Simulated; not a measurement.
# Calculated records

HfN (F-43m): the cell at rest. The structure is cubic, space group F-43m (No. 216). The conventional cell has a = 4.867 Å, b = 4.867 Å, c = 4.867 Å, α = 90.00°, β = 90.00°, γ = 90.00°. Nearest to Hf lie 4 N at 2.11 Å. Nearest to N lie 4 Hf at 2.11 Å. Farther neighbours and most contacts between anions are not listed. The calculation used DFT PBEsol, scalar-relativistic, plane waves, PAW, with cutoff 420 eV, 16×16×16 k-mesh, Methfessel-Paxton occupations, smearing width 0.15 eV in one of its runs. The space group after relaxation (within 0.01 Å) is F-43m and the lattice constant a is 4.867 Å. The lattice constant b is 4.867 Å, the lattice constant c is 4.867 Å and the volume per atom is 14.4 Å³. It took 3 runs, 19 s in all on 4 threads of Arm Neoverse V2, shared host (the runs of this entry). The forces vanish by symmetry and the pressure is -0.001 GPa, within the tolerances set. The cell now holds 14.41 Å³/atom. The relaxation keeps the symmetry of its start, so it says nothing on stability against lower symmetry. This run has no spin polarisation although its electron count is odd. Spin-orbit coupling is left out, which can matter for the heavy elements here.

```
Hf N
1.0
     0.00000    2.43338    2.43338
     2.43338    0.00000    2.43338
     2.43338    2.43338    0.00000
Hf N
1 1
Cartesian
  0.0000 0.0000 0.0000
  3.6501 3.6501 3.6501
```

[Logs are printed without paths, hosts, clocks, repeated set-up lines and the standing remarks that a program may print on its own settings, such as how far it seeks lower states.]

[Hosts, paths, dates, database ids (printed as entryN), source tags and the programs' standing remarks are cut or masked in the printed files.]
